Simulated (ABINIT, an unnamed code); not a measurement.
## Quasiparticle gap of InP (F-43m) in ABINIT

Wanted: ground state, empty states, screening and self-energy for InP (F-43m).

Main program and level: ABINIT 10.8.3; PBE and many-body steps on it, plane waves.

Report form: the programs' logs are mostly left out.

The database entry behind the starting cell differs from later determinations by our own check (0.1 to 0.3 % short, probably kX units), so it need not match the best structure at ambient conditions.

## (1) The structure

It takes space group F-43m (No. 216, cubic). Conventional cell: a = 5.861 Å, b = 5.861 Å, c = 5.861 Å, α = 90.00°, β = 90.00°, γ = 90.00°. Nearest to In lie 4 P at 2.54 Å. Nearest to P lie 4 In at 2.54 Å. Farther neighbours are not listed.

The cell and positions come from the Crystallography Open Database and are kept as given unless a step says otherwise.

## (2) Ground state

This step: ABINIT 10.8.3; DFT, PBE, plane waves, norm-conserving pseudopotentials.

The ground-state density comes first.

File run.abi:

```
acell 3*1.0 Angstrom
rprim 
  -0.000000000000 2.930500000000 2.930500000000
  2.930500000000 -0.000000000000 2.930500000000
  2.930500000000 2.930500000000 -0.000000000000
ntypat 2
znucl 49 15
natom 2
typat 1 2
xred 
  0.000000000000 0.000000000000 0.000000000000
  0.250000000000 0.250000000000 0.250000000000
pp_dirpath "pseudos"
pseudos "In.upf, P.upf"
ecut 33
ngkpt 6 6 6
nshiftk 1
shiftk 0 0 0
kptopt 1
chksymbreak 0
nband 18
occopt 1
tolvrs 1e-10
nstep 60
prtwf 0
optforces 0
optstress 0
indata_prefix "in"
outdata_prefix "out"
tmpdata_prefix "tmp"
```

Command:

```bash
> OMP_NUM_THREADS=1 mpirun -n 4 abinit run.abi > log
```

Run time: 14 s. Hardware: 4 MPI ranks of Arm Neoverse V1, shared host; peak memory 0.32 GiB.

Numbers from this step:

```yaml
total_energy: -5615.9347 eV
gap: 0.7089 eV
k_of_the_valence_top: 0, 0, 0
k_of_the_conduction_bottom: 0, 0, 0
least_direct_gap: 0.7089 eV
```

The gap is direct, at Γ.

## (3) Bands along the symmetry lines

Levels along a band path, at the cheap level, show where the edges lie and whether the meshes to come will hold them.

File run.abi:

```
acell 3*1.0 Angstrom
rprim 
  -0.000000000000 2.930500000000 2.930500000000
  2.930500000000 -0.000000000000 2.930500000000
  2.930500000000 2.930500000000 -0.000000000000
ntypat 2
znucl 49 15
natom 2
typat 1 2
xred 
  0.000000000000 0.000000000000 0.000000000000
  0.250000000000 0.250000000000 0.250000000000
pp_dirpath "pseudos"
pseudos "In.upf, P.upf"
ecut 33
iscf -2
irdden 1
kptopt 0
nkpt 50
kpt 
  0.00000000 0.00000000 0.00000000
  -0.06250000 -0.06250000 0.00000000
  -0.12500000 -0.12500000 0.00000000
  -0.18750000 -0.18750000 0.00000000
  -0.25000000 -0.25000000 0.00000000
  -0.31250000 -0.31250000 0.00000000
  -0.37500000 -0.37500000 0.00000000
  -0.43750000 -0.43750000 0.00000000
  -0.50000000 -0.50000000 0.00000000
  -0.48437500 -0.48437500 0.03125000
  -0.46875000 -0.46875000 0.06250000
  -0.45312500 -0.45312500 0.09375000
  -0.43750000 -0.43750000 0.12500000
  -0.42187500 -0.42187500 0.15625000
  -0.40625000 -0.40625000 0.18750000
  -0.39062500 -0.39062500 0.21875000
  -0.37500000 -0.37500000 0.25000000
  -0.37500000 0.00000000 0.37500000
  -0.32812500 0.00000000 0.32812500
  -0.28125000 0.00000000 0.28125000
  -0.23437500 0.00000000 0.23437500
  -0.18750000 0.00000000 0.18750000
  -0.14062500 0.00000000 0.14062500
  -0.09375000 0.00000000 0.09375000
  -0.04687500 0.00000000 0.04687500
  0.00000000 0.00000000 0.00000000
  0.00000000 0.00000000 0.06250000
  0.00000000 0.00000000 0.12500000
  0.00000000 0.00000000 0.18750000
  0.00000000 0.00000000 0.25000000
  0.00000000 0.00000000 0.31250000
  0.00000000 0.00000000 0.37500000
  0.00000000 0.00000000 0.43750000
  -0.00000000 -0.00000000 0.50000000
  -0.06250000 -0.03125000 0.46875000
  -0.12500000 -0.06250000 0.43750000
  -0.18750000 -0.09375000 0.40625000
  -0.25000000 -0.12500000 0.37500000
  -0.31250000 -0.15625000 0.34375000
  -0.37500000 -0.18750000 0.31250000
  -0.43750000 -0.21875000 0.28125000
  -0.50000000 -0.25000000 0.25000000
  -0.50000000 -0.28125000 0.21875000
  -0.50000000 -0.31250000 0.18750000
  -0.50000000 -0.34375000 0.15625000
  -0.50000000 -0.37500000 0.12500000
  -0.50000000 -0.40625000 0.09375000
  -0.50000000 -0.43750000 0.06250000
  -0.50000000 -0.46875000 0.03125000
  -0.50000000 -0.50000000 0.00000000
istwfk *1
nband 20
nbdbuf 2
tolwfr 1e-08
nstep 40
prtwf 0
prtvol 0
indata_prefix "in"
outdata_prefix "out"
tmpdata_prefix "tmp"
```

The job ended after 17 s (4 MPI ranks; peak memory 0.3 GiB).

Numbers from this step:

- gap: 0.7089 eV
- k of the valence top: 0, 0, 0
- k of the conduction bottom: 0, 0, 0
- least direct gap: 0.7089 eV

The gap is 0.709 eV, as in the run before at this level.

Electronic bands along the path, in eV, zero at the top of the highest filled band:

```
    point  band 10  band 11  band 12  band 13  band 14  band 15  band 16  band 17
        Γ   -11.52     0.00     0.00     0.00     0.71     4.09     4.09     4.09
  halfway   -10.62    -3.34    -1.41    -1.41     2.49     3.13     6.38     6.38
        X    -9.14    -5.75    -2.32    -2.32     1.76     2.27     9.23     9.58
  halfway    -9.13    -5.71    -2.75    -2.22     2.04     2.88     8.40     8.71
        U    -9.15    -5.61    -3.30    -1.94     2.36     4.39     7.51     7.55
jump to K    -9.15    -5.61    -3.30    -1.94     2.36     4.39     7.51     7.55
  halfway   -10.53    -3.80    -2.01    -0.57     2.84     4.69     4.99     5.22
        Γ   -11.52     0.00     0.00     0.00     0.71     4.09     4.09     4.09
  halfway   -10.84    -3.44    -0.56    -0.56     1.79     4.79     4.79     5.33
        L    -9.80    -5.73    -0.97    -0.97     1.50     4.80     4.80     7.12
  halfway    -9.48    -5.54    -2.69    -1.63     3.17     4.18     5.88     7.23
        W    -9.06    -5.60    -2.95    -2.91     4.29     4.38     5.57     6.21
  halfway    -9.10    -5.68    -2.65    -2.64     2.69     3.10     7.66     7.75
        X    -9.14    -5.75    -2.32    -2.32     1.76     2.27     9.23     9.58
```

## (4) Empty states on the mesh, 6×6×6 mesh, 472 bands

The sums over transitions need many empty states on a uniform mesh; this step solves for them.

File run.abi:

```
acell 3*1.0 Angstrom
rprim 
  -0.000000000000 2.930500000000 2.930500000000
  2.930500000000 -0.000000000000 2.930500000000
  2.930500000000 2.930500000000 -0.000000000000
ntypat 2
znucl 49 15
natom 2
typat 1 2
xred 
  0.000000000000 0.000000000000 0.000000000000
  0.250000000000 0.250000000000 0.250000000000
pp_dirpath "pseudos"
pseudos "In.upf, P.upf"
ecut 33
ngkpt 6 6 6
nshiftk 1
shiftk 0 0 0
kptopt 1
chksymbreak 0
irdden 1
istwfk *1
nband 472
prtvol 0
optdriver 6
gwr_task "HDIAGO"
paral_kgb 0
occopt 1
indata_prefix "in"
outdata_prefix "out"
tmpdata_prefix "tmp"
```

Elapsed: 1.8 min, on 4 MPI ranks; peak memory 2.4 GiB; 7.2 min of CPU time.

This step gave:

```yaml
gap: 0.7091 eV
k_of_the_valence_top: 0, 0, 0
k_of_the_conduction_bottom: 0, 0, 0
least_direct_gap: 0.7091 eV
k_points_computed: 16
lowest_point_of_the_top_converged_band_above_the_valence_top: 236.3256 eV
```

On this mesh the gap is 0.709 eV.

## (5) Screening, 6×6×6 mesh, 197 bands, screening to 212.2 eV

The RPA dielectric matrix is built and inverted for each q.

This step: RPA screening on PBE, plane waves, norm-conserving pseudopotentials.

Changes to run.abi since step 4:

```diff
@@ -20,10 +20,11 @@
 chksymbreak 0
-irdden 1
 istwfk *1
-nband 472
-prtvol 0
-optdriver 6
-gwr_task "HDIAGO"
-paral_kgb 0
 occopt 1
+irdwfk 1
+optdriver 3
+nband 197
+ecuteps 7.8
+inclvkb 2
+awtr 1
+symchi 1
 indata_prefix "in"
```

Wall time 9.2 min (4 MPI ranks); peak memory 2.2 GiB; 37 min of CPU time.

Numbers from this step:

* ε∞ with local fields, on this mesh, along the program's q direction: 20.34
* the same without local fields: 21.57
* plasma frequency: 26.69 eV
* plane waves in the screening matrix: 339

Local fields lower ε∞ by 6 %.

## (6) Self-energy, 6×6×6 mesh, 197 bands, screening to 212.2 eV

The self-energy is evaluated for the states that the input lists, and the levels follow from it, in one-shot runs by the linearised quasiparticle equation.

This step: G0W0 on PBE, plane waves, norm-conserving pseudopotentials.

Changes to run.abi since step 5:

```diff
@@ -23,8 +23,15 @@
 irdwfk 1
-optdriver 3
+optdriver 4
 nband 197
+gwcalctyp 0
+ecutsigx 33
+symsigma 1
+nkptgw 1
+kptgw 
+  0.0000000000 0.0000000000 0.0000000000
+bdgw 
+  11 17
 ecuteps 7.8
-inclvkb 2
-awtr 1
-symchi 1
+irdscr 1
+ppmodel 1
 indata_prefix "in"
```

It took 34 s on 4 MPI ranks; peak memory 2.2 GiB; 2.3 min of CPU time.

Numbers from this step:

```
G0W0 gap on the points computed              : 1.392 eV
starting gap on the mesh                     : 0.7091 eV
k of the valence top                         : 0, 0, 0
k of the conduction bottom                   : 0, 0, 0
Z at the valence top                         : 0.776
Z at the conduction bottom                   : 0.792
least direct G0W0 gap on the computed points : 1.392 eV
```

The gap on the mesh goes from 0.71 eV to 1.39 eV, a correction of +0.68 eV.

Limits: finite bands, cutoff and mesh; no spin-orbit coupling. v1 is the top filled band, c1 the lowest empty one. The levels before and after the correction (eV, zero at the valence-band top of each column):

|  | conduction bottom | valence top |
| --- | --- | --- |
| Kohn-Sham | 0.71 | 0.00 |
| G0W0 | 1.39 | 0.00 |

```
             level  energy (eV)
Kohn-Sham  Γ v3-v1        0.000
Kohn-Sham     Γ c1        0.709
Kohn-Sham  Γ c2-c4        4.087
     G0W0  Γ v3-v1        0.000
     G0W0     Γ c1        1.392
     G0W0  Γ c2-c4        4.893
```

## (7) Where the time went

Times are wall times on 4 MPI ranks of Arm Neoverse V1, shared host, good to a factor of about two.

```csv
step,time,share,memory (GiB)
ground state,14 s,2 %,0.32
bands along the symmetry lines,17 s,2 %,0.3
empty states on the mesh,1.8 min,15 %,2.4
screening,9.2 min,76 %,2.2
self-energy,34 s,5 %,2.2
```

## (8) Results

```
PBE gap              : 0.71 eV, direct
G0W0 gap on the mesh : 1.39 eV
GW settings          : 6×6×6 mesh, 197 bands, screening to 212.2 eV, Godby-Needs plasmon pole
known limits         : not at the basis limit; no spin-orbit coupling
```

**Reading.** G0W0 moves the gap on the mesh from 0.71 eV to 1.39 eV (+0.68 eV), with Z of 0.78 and 0.79 at the edges. Local fields lower the RPA ε∞ on this mesh from 21.57 to 20.34. Only 1 of the mesh's irreducible points was corrected, so a valley elsewhere could overtake. The dearest step here is «screening». Bands and cutoff are finite, so the gap is not at the basis limit. The miss can reach some tenths of an eV and take either sign; the mesh is an error of its own. In the G0W0 run levels were corrected at 1 k point alone, so a gap called «on the mesh» is the least over those, and an edge elsewhere would be missed. The many-body steps are scalar-relativistic: spin-orbit coupling is not in them.

[Paths, hosts, dates, memory and timing lines, banners, echoed tables and standing remarks are left out of the program output.]

[Logs are printed without paths, hosts, clocks, repeated set-up lines and the standing remarks that a program may print on its own settings, such as how far it seeks lower states.]

[Runs of the session that timed out or met a known fault of the program may be left out.]

[Hosts, paths, dates, database ids (printed as entryN), source tags and the programs' standing remarks are cut or masked in the printed files.]

[G0W0 gaps are taken among the corrected bands and points alone; a level outside them can change the order at an edge.]

[Where the unnamed code stands beside ABINIT at settings called matched, ABINIT's density can come from a denser mesh and the files from another edition; pairs whose starting gaps differed by over 0.03 eV were left out, so agreement reads better than it is.]
